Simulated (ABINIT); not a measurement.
CsCaF3 (Pm-3m), treated twice.

```xyz
5
Lattice="4.5205 0.0000 0.0000 0.0000 4.5205 0.0000 0.0000 0.0000 4.5205" Properties=species:S:1:pos:R:3 pbc="T T T"
Cs    0.0000    0.0000    0.0000
Ca    2.2603    2.2603    2.2603
F     0.0000    2.2603    2.2603
F     2.2603    0.0000    2.2603
F     2.2603    2.2603    0.0000
```

The cell and positions are those that the Materials Project relaxed with its own functionals (PBE, PBE+U or r2SCAN), kept fixed. Spin-orbit coupling is left out unless a run names it.

The first (ABINIT, G0W0 on LDA, norm-conserving files, 2×2×2 mesh, 81 bands, screening to 106.1 eV, Godby-Needs plasmon pole) moved the gap on the mesh from 6.84 eV to 10.38 eV.

Question: What gap does the second give (ABINIT, evGW on LDA, norm-conserving files, 2×2×2 mesh, 81 bands, screening to 106.1 eV, Godby-Needs plasmon pole, carried to self-consistency)?

11.79 eV, that is +1.41 eV from the first. Updating W too weakens the screening and widens the gap further.

The 2×2×2 mesh is coarse for this cell, which bears on the long-range parts of exchange and screening.

This is the ideal cubic cell; many perovskites, halides above all, are cubic only on average, and local tilts or off-centring can widen the gap.

Measured cost of this study's runs, whether or not they are used above (ABINIT, LDA, CsCaF3, 5 atoms, cutoff 36 Ha), all on 4 MPI ranks of AMD EPYC 7571, shared host:

| run | k-mesh | bands | screening cutoff | frequencies | runs | wall time |
| --- | --- | --- | --- | --- | --- | --- |
| SCF | 4×4×4 | – | – | – | 1 | 74 s |
| states at fixed density | 2×2×2 | 89 | – | – | 1 | 70 s |
| screening | 2×2×2 | 81 | 3.9 Ha | plasmon pole | 1 | 32 s |
| G0W0 self-energy | 2×2×2 | 81 | 3.9 Ha | plasmon pole | 1 | 24 s |
| screening, one cycle | 2×2×2 | 81 | 3.9 Ha | plasmon pole | 6 | 16 to 23 s each |
| evGW self-energy, one cycle | 2×2×2 | 81 | 3.9 Ha | plasmon pole | 3 | 73 to 79 s each |

Each time is that of one step. Some steps read the files of earlier runs, which need not all be listed here.

[Paths, hosts, dates, memory and timing lines, banners, echoed tables and standing remarks are left out of the program output.]

[Logs are printed without paths, hosts, clocks, repeated set-up lines and the standing remarks that a program may print on its own settings, such as how far it seeks lower states.]

[Runs of the session that timed out or met a known fault of the program may be left out.]

[Hosts, paths, dates, database ids (printed as entryN), source tags and the programs' standing remarks are cut or masked in the printed files.]

[G0W0 gaps are taken among the corrected bands and points alone; a level outside them can change the order at an edge.]

[Where the unnamed code stands beside ABINIT at settings called matched, ABINIT's density can come from a denser mesh and the files from another edition; pairs whose starting gaps differed by over 0.03 eV were left out, so agreement reads better than it is.]
